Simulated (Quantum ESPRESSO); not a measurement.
**Mg2Sn (Fm-3m): zone-centre phonons**

Which modes does Mg2Sn (Fm-3m) have at the zone centre?

Method: DFT LDA, scalar-relativistic, plane waves, PseudoDojo norm-conserving pseudopotentials, in Quantum ESPRESSO 7.5.

The database entry behind the starting cell differs from later determinations by our own check (about 0.4 % short), so it need not match the best structure at ambient conditions.

### 1. Set-up

Symmetry: Fm-3m, No. 225, cubic system. The conventional cell has a = 6.739 Å, b = 6.739 Å, c = 6.739 Å, α = 90.00°, β = 90.00°, γ = 90.00°. Nearest to Mg lie 4 Sn at 2.92 Å. Nearest to Sn lie 8 Mg at 2.92 Å. Farther neighbours are not listed.

As a file:

```cif
data_structure
_symmetry_space_group_name_H-M 'Fm-3m'
_symmetry_Int_Tables_number 225
_cell_length_a 6.7390
_cell_length_b 6.7390
_cell_length_c 6.7390
_cell_angle_alpha 90.000
_cell_angle_beta 90.000
_cell_angle_gamma 90.000
_cell_volume 306.05
loop_
_atom_site_label
_atom_site_type_symbol
_atom_site_symmetry_multiplicity
_atom_site_Wyckoff_symbol
_atom_site_fract_x
_atom_site_fract_y
_atom_site_fract_z
_atom_site_occupancy
Mg1 Mg 8 c 0.25000 0.75000 0.75000 1
Sn1 Sn 4 a 0.00000 0.00000 0.00000 1
```

### 2. A probe with smearing

A cheap run with smearing and empty bands tells whether the crystal has a gap, which decides between fixed occupations and smearing later on.

File probe.in:

```
 &control
    calculation='scf',
    prefix='x',
    outdir='./tmp',
    pseudo_dir='./pseudo',
    tprnfor=.true.,
    tstress=.true.,
    verbosity='high',
 /
 &system
    ibrav=0,
    nat=3,
    ntyp=2,
    ecutwfc=84.0,
    occupations='smearing',
    smearing='gaussian',
    degauss=0.01,
 /
 &electrons
    conv_thr=1.0d-07,
    mixing_beta=0.7,
    electron_maxstep=100,
 /
ATOMIC_SPECIES
 Mg     24.3050  Mg.upf
 Sn    118.7100  Sn.upf
CELL_PARAMETERS angstrom
     0.000000000    3.369500000    3.369500000
     3.369500000    0.000000000    3.369500000
     3.369500000    3.369500000    0.000000000
ATOMIC_POSITIONS crystal
 Mg     0.250000000   0.250000000   0.250000000
 Mg     0.750000000   0.750000000   0.750000000
 Sn     0.000000000   0.000000000   0.000000000
K_POINTS automatic
 6 6 6 0 0 0
```

Launch:

```bash
$ OMP_NUM_THREADS=1 mpirun -n 4 pw.x -nk 4 -in probe.in > probe.out
```

The program printed:

```text
[banners, grids, parts of the stress and lines that vanish by symmetry left out]
Program PWSCF v.7.5
     Message from routine setup:
     using ibrav=0 with symmetry is DISCOURAGED, use correct ibrav instead
[...]
kinetic-energy cutoff     =      84.0000  Ry
     charge density cutoff     =     336.0000  Ry
     scf convergence threshold =      1.0E-07
[...]
Exchange-correlation= SLA  PW   NOGX NOGC
                           (   1   4   0   0   0   0   0)
[...]
48 Sym. Ops., with inversion, found
[...]
(     0          1          0      )
                  (     0          0          1      )
[...]
( -0.0000000  1.0000000  0.0000000 )
                  ( -0.0000000  0.0000000  1.0000000 )
[...]
(     1          0         -1      )
                  (     0          0         -1      )
[...]
(    -1          1          0      )
                  (     0          1         -1      )
[...]
( -1.0000000  0.0000000 -0.0000000 )
                  ( -0.0000000  1.0000000 -0.0000000 )
[...]
number of k points=    16  Gaussian smearing, width (Ry)=  0.0100
[...]
End of self-consistent calculation
[...]
the Fermi energy is     6.9039 ev
!    total energy              =    -394.32644528 Ry
[...]
convergence has been achieved in   6 iterations
[...]
atom    1 type  1   force =     0.00000000    0.00000000   -0.00000000
     atom    2 type  1   force =    -0.00000000   -0.00000000    0.00000000
     atom    3 type  2   force =     0.00000000   -0.00000000    0.00000000
[...]
Total force =     0.000000     Total SCF correction =     0.000000
[...]
total   stress  (Ry/bohr**3)                   (kbar)     P=      -14.43
[...]
XML data file, charge density, pseudopotentials, collected wavefunctions

   JOB DONE.
```

The job ended after 7.6 s (4 MPI ranks of Arm Neoverse V2, shared host; 30 s of CPU time).

This step gave:

- volume per atom: 25.50 Å³
- pressure: -1.443 GPa
- gap on the k-mesh: 0 eV

No gap opens on this mesh, so smearing is kept; the start stands at -1.4 GPa.

### 3. Relaxation

The relaxation runs at a cutoff a fifth above that of the response, since stress converges more slowly with the basis than frequencies do. Forces and stress are brought to rest with tight thresholds.

File relax.in:

```
 &control
    calculation='vc-relax',
    prefix='x',
    outdir='./tmp',
    pseudo_dir='./pseudo',
    tprnfor=.true.,
    tstress=.true.,
    forc_conv_thr=2.0d-05,
    etot_conv_thr=1.0d-07,
    nstep=40,
 /
 &system
    ibrav=0,
    nat=3,
    ntyp=2,
    ecutwfc=101,
    occupations='smearing',
    smearing='mv',
    degauss=0.02,
 /
 &electrons
    conv_thr=1.0d-11,
    mixing_beta=0.7,
    electron_maxstep=100,
 /
 &ions
 /
 &cell
    press_conv_thr=0.2,
 /
ATOMIC_SPECIES
 Mg     24.3050  Mg.upf
 Sn    118.7100  Sn.upf
CELL_PARAMETERS angstrom
     0.000000000    3.369500000    3.369500000
     3.369500000    0.000000000    3.369500000
     3.369500000    3.369500000    0.000000000
ATOMIC_POSITIONS crystal
 Mg     0.250000000   0.250000000   0.250000000
 Mg     0.750000000   0.750000000   0.750000000
 Sn     0.000000000   0.000000000   0.000000000
K_POINTS automatic
 10 10 10 0 0 0
```

Launch:

```bash
$ OMP_NUM_THREADS=1 mpirun -n 4 pw.x -nk 4 -in relax.in > relax.out
```

The program printed:

```text
[banners, grids, parts of the stress and lines that vanish by symmetry left out]
[banner, memory and clock lines left out]
Program PWSCF v.7.5

[...]
kinetic-energy cutoff     =     101.0000  Ry
     charge density cutoff     =     404.0000  Ry
     scf convergence threshold =      1.0E-11
[...]
energy convergence thresh.=      1.0E-07
     force convergence thresh. =      2.0E-05
     press convergence thresh. =      2.0E-01
     Exchange-correlation= SLA  PW   NOGX NOGC
                           (   1   4   0   0   0   0   0)
[...]
48 Sym. Ops., with inversion, found
[...]
number of k points=    47  Marzari-Vanderbilt smearing, width (Ry)=  0.0200
[...]
End of self-consistent calculation
[...]
the Fermi energy is     6.9235 ev
!    total energy              =    -394.32842437 Ry
[...]
convergence has been achieved in   8 iterations
[...]
atom    1 type  1   force =     0.00000000    0.00000000   -0.00000000
     atom    2 type  1   force =    -0.00000000   -0.00000000   -0.00000000
     atom    3 type  2   force =     0.00000000    0.00000000    0.00000000
     Total force =     0.000000     Total SCF correction =     0.000000
[...]
total   stress  (Ry/bohr**3)                   (kbar)     P=      -14.14
[...]
number of bfgs steps    =   0
[...]
CELL_PARAMETERS (angstrom)
[...]
ATOMIC_POSITIONS (crystal)
Mg               0.2500000000        0.2500000000        0.2500000000
Mg               0.7500000000        0.7500000000        0.7500000000
Sn               0.0000000000       -0.0000000000        0.0000000000
[...]
New effective cutoffs (rho, wfc):  405.80  101.48
[...]
End of self-consistent calculation
[...]
the Fermi energy is     6.9986 ev
!    total energy              =    -394.32874409 Ry
[...]
convergence has been achieved in   5 iterations
[...]
atom    1 type  1   force =     0.00000000   -0.00000000   -0.00000000
     atom    2 type  1   force =     0.00000000   -0.00000000   -0.00000000
     atom    3 type  2   force =     0.00000000    0.00000000    0.00000000
     Total force =     0.000000     Total SCF correction =     0.000000
[...]
total   stress  (Ry/bohr**3)                   (kbar)     P=      -11.17
[...]
number of bfgs steps    =   1
[...]
CELL_PARAMETERS (angstrom)
[...]
ATOMIC_POSITIONS (crystal)
Mg               0.2500000000        0.2500000000        0.2500000000
[...]
New effective cutoffs (rho, wfc):  408.74  102.22
[...]
End of self-consistent calculation
[...]
the Fermi energy is     7.1123 ev
!    total energy              =    -394.32907777 Ry
[...]
convergence has been achieved in   8 iterations
[...]
atom    1 type  1   force =    -0.00000000    0.00000000   -0.00000000
     atom    2 type  1   force =     0.00000000   -0.00000000    0.00000000
     atom    3 type  2   force =     0.00000000    0.00000000   -0.00000000
     Total force =     0.000000     Total SCF correction =     0.000000
[...]
total   stress  (Ry/bohr**3)                   (kbar)     P=       -6.52
[...]
number of bfgs steps    =   2
[...]
CELL_PARAMETERS (angstrom)
[...]
ATOMIC_POSITIONS (crystal)
[...]
New effective cutoffs (rho, wfc):  412.86  103.25
[...]
End of self-consistent calculation
[...]
the Fermi energy is     7.2712 ev
!    total energy              =    -394.32924001 Ry
[...]
convergence has been achieved in   8 iterations
[...]
atom    1 type  1   force =    -0.00000000    0.00000000   -0.00000000
     atom    2 type  1   force =     0.00000000   -0.00000000    0.00000000
     atom    3 type  2   force =    -0.00000000    0.00000000   -0.00000000
     Total force =     0.000000     Total SCF correction =     0.000000
[...]
total   stress  (Ry/bohr**3)                   (kbar)     P=        0.29
[...]
number of bfgs steps    =   3
[...]
CELL_PARAMETERS (angstrom)
[...]
ATOMIC_POSITIONS (crystal)
[...]
New effective cutoffs (rho, wfc):  412.68  103.20
[...]
End of self-consistent calculation
[...]
the Fermi energy is     7.2644 ev
!    total energy              =    -394.32924032 Ry
[...]
convergence has been achieved in   5 iterations
[...]
atom    1 type  1   force =     0.00000000   -0.00000000    0.00000000
     atom    2 type  1   force =    -0.00000000   -0.00000000    0.00000000
     atom    3 type  2   force =     0.00000000   -0.00000000    0.00000000
     Total force =     0.000000     Total SCF correction =     0.000000
[...]
total   stress  (Ry/bohr**3)                   (kbar)     P=       -0.01
[...]
number of bfgs steps    =   4
[...]
small trust_radius: resetting bfgs history
[...]
CELL_PARAMETERS (angstrom)
[...]
ATOMIC_POSITIONS (crystal)
[...]
New effective cutoffs (rho, wfc):  412.68  103.20
[...]
End of self-consistent calculation
[...]
the Fermi energy is     7.2645 ev
!    total energy              =    -394.32924032 Ry
[...]
convergence has been achieved in   2 iterations
[...]
atom    1 type  1   force =    -0.00000000    0.00000000   -0.00000000
     atom    2 type  1   force =     0.00000000   -0.00000000    0.00000000
     atom    3 type  2   force =     0.00000000    0.00000000    0.00000000
     Total force =     0.000000     Total SCF correction =     0.000000
[...]
total   stress  (Ry/bohr**3)                   (kbar)     P=       -0.00
[...]
bfgs converged in   6 scf cycles and   5 bfgs steps
[...]
End of BFGS Geometry Optimization
     Final enthalpy           =    -394.3292403189 Ry
     File ./tmp/x.bfgs deleted, as requested
[...]
CELL_PARAMETERS (angstrom)
[...]
ATOMIC_POSITIONS (crystal)
[...]
Mg               0.7500000000        0.7500000000        0.7500000000
Sn              -0.0000000000       -0.0000000000        0.0000000000
[...]
Final scf calculation at the relaxed structure.
[...]
kinetic-energy cutoff     =     101.0000  Ry
     charge density cutoff     =     404.0000  Ry
     scf convergence threshold =      1.0E-13
[...]
press convergence thresh. =      2.0E-01
     Exchange-correlation= SLA  PW   NOGX NOGC
                           (   1   4   0   0   0   0   0)
[...]
48 Sym. Ops., with inversion, found
[...]
number of k points=    47  Marzari-Vanderbilt smearing, width (Ry)=  0.0200
[...]
c_bands:  1 eigenvalues not converged
[...]
End of self-consistent calculation
[...]
the Fermi energy is     7.2645 ev
!    total energy              =    -394.32923493 Ry
[...]
convergence has been achieved in  10 iterations
[...]
atom    1 type  1   force =     0.00000000    0.00000000   -0.00000000
     atom    2 type  1   force =    -0.00000000   -0.00000000    0.00000000
     atom    3 type  2   force =    -0.00000000   -0.00000000   -0.00000000
     Total force =     0.000000     Total SCF correction =     0.000000
[...]
total   stress  (Ry/bohr**3)                   (kbar)     P=       -0.02
[...]
XML data file, charge density, pseudopotentials, collected wavefunctions
```

The job ended after 2.4 min (4 MPI ranks; 9.7 min of CPU time).

The steps of the relaxation:

```tsv
step	energy less that of the first step (eV)	largest force (eV/Å)	pressure (GPa)	volume (Å³)
1	0.0000	0.0000	-1.41	76.51
2	-0.0044	0.0000	-1.12	75.96
3	-0.0089	0.0000	-0.65	75.14
4	-0.0111	0.0000	0.03	74.02
5	-0.0111	0.0000	0.00	74.07
6	-0.0111	0.0000	0.00	74.07
7	-0.0110	0.0000	0.00	74.07
```

```tsv
conventional cell, symmetrised	before	after	change
a (Å)	6.739	6.666	-1.1 %
b (Å)	6.739	6.666	-1.1 %
c (Å)	6.739	6.666	-1.1 %
volume (Å³/atom)	25.50	24.69	-3.2 %
```

The relaxed structure:

```
CELL_PARAMETERS angstrom
0.00000 3.33324 3.33324
3.33324 0.00000 3.33324
3.33324 3.33324 0.00000
ATOMIC_POSITIONS crystal
Mg 0.25000 0.25000 0.25000
Mg 0.75000 0.75000 0.75000
Sn 0.00000 0.00000 0.00000
```

The last row of the table of steps is pw.x's closing run on a basis chosen anew for the final cell, so its energy can jump.

Read from the output:

| Item | Value |
| --- | --- |
| volume per atom | 24.69 Å³ |
| pressure | -0.002 GPa |

The volume changes by -3.2 % from the cell with which this run began.

### 4. Ground state

Perturbation theory inherits every error of the wavefunctions, so the threshold is set near the limit of the arithmetic. Smearing stays on, as the first look found no gap above 0.3 eV.

File scf.in:

```
 &control
    calculation='scf',
    prefix='x',
    outdir='./tmp',
    pseudo_dir='./pseudo',
    tprnfor=.true.,
    tstress=.true.,
 /
 &system
    ibrav=0,
    nat=3,
    ntyp=2,
    ecutwfc=84.0,
    occupations='smearing',
    smearing='mv',
    degauss=0.02,
 /
 &electrons
    conv_thr=1.0d-12,
    mixing_beta=0.7,
    electron_maxstep=100,
 /
ATOMIC_SPECIES
 Mg     24.3050  Mg.upf
 Sn    118.7100  Sn.upf
CELL_PARAMETERS angstrom
     0.000000000    3.333236087    3.333236087
     3.333236087    0.000000000    3.333236087
     3.333236087    3.333236087    0.000000000
ATOMIC_POSITIONS crystal
 Mg     0.250000000   0.250000000   0.250000000
 Mg     0.750000000   0.750000000   0.750000000
 Sn     0.000000000   0.000000000   0.000000000
K_POINTS automatic
 10 10 10 0 0 0
```

Launch:

```bash
$ OMP_NUM_THREADS=1 mpirun -n 4 pw.x -nk 4 -in scf.in > scf.out
```

The program printed:

```text
[banners, grids, parts of the stress and lines that vanish by symmetry left out]
[banner, memory and clock lines left out]
Program PWSCF v.7.5

[...]
kinetic-energy cutoff     =      84.0000  Ry
     charge density cutoff     =     336.0000  Ry
     scf convergence threshold =      1.0E-12
[...]
Exchange-correlation= SLA  PW   NOGX NOGC
                           (   1   4   0   0   0   0   0)
[...]
48 Sym. Ops., with inversion, found
[...]
number of k points=    47  Marzari-Vanderbilt smearing, width (Ry)=  0.0200
[...]
End of self-consistent calculation
[...]
the Fermi energy is     7.2645 ev
!    total energy              =    -394.32916040 Ry
[...]
convergence has been achieved in   9 iterations
[...]
atom    1 type  1   force =     0.00000000    0.00000000    0.00000000
     atom    2 type  1   force =    -0.00000000    0.00000000   -0.00000000
     atom    3 type  2   force =     0.00000000    0.00000000    0.00000000
     Total force =     0.000000     Total SCF correction =     0.000000
[...]
total   stress  (Ry/bohr**3)                   (kbar)     P=       -0.15
[...]
XML data file, charge density, pseudopotentials, collected wavefunctions
```

Run time: 27 s. Hardware: 4 MPI ranks; 1.8 min of CPU time.

Numbers from this step:

```
pressure : -0.015 GPa
```

The cell stands at -0.015 GPa, close enough for phonons.

[end of part 1 of 2]

[Host names and launcher messages were left out of these logs when they were recorded.]

[Logs are printed without paths, hosts, clocks, repeated set-up lines and the standing remarks that a program may print on its own settings, such as how far it seeks lower states.]

[Hosts, paths, dates, database ids (printed as entryN), source tags and the programs' standing remarks are cut or masked in the printed files.]
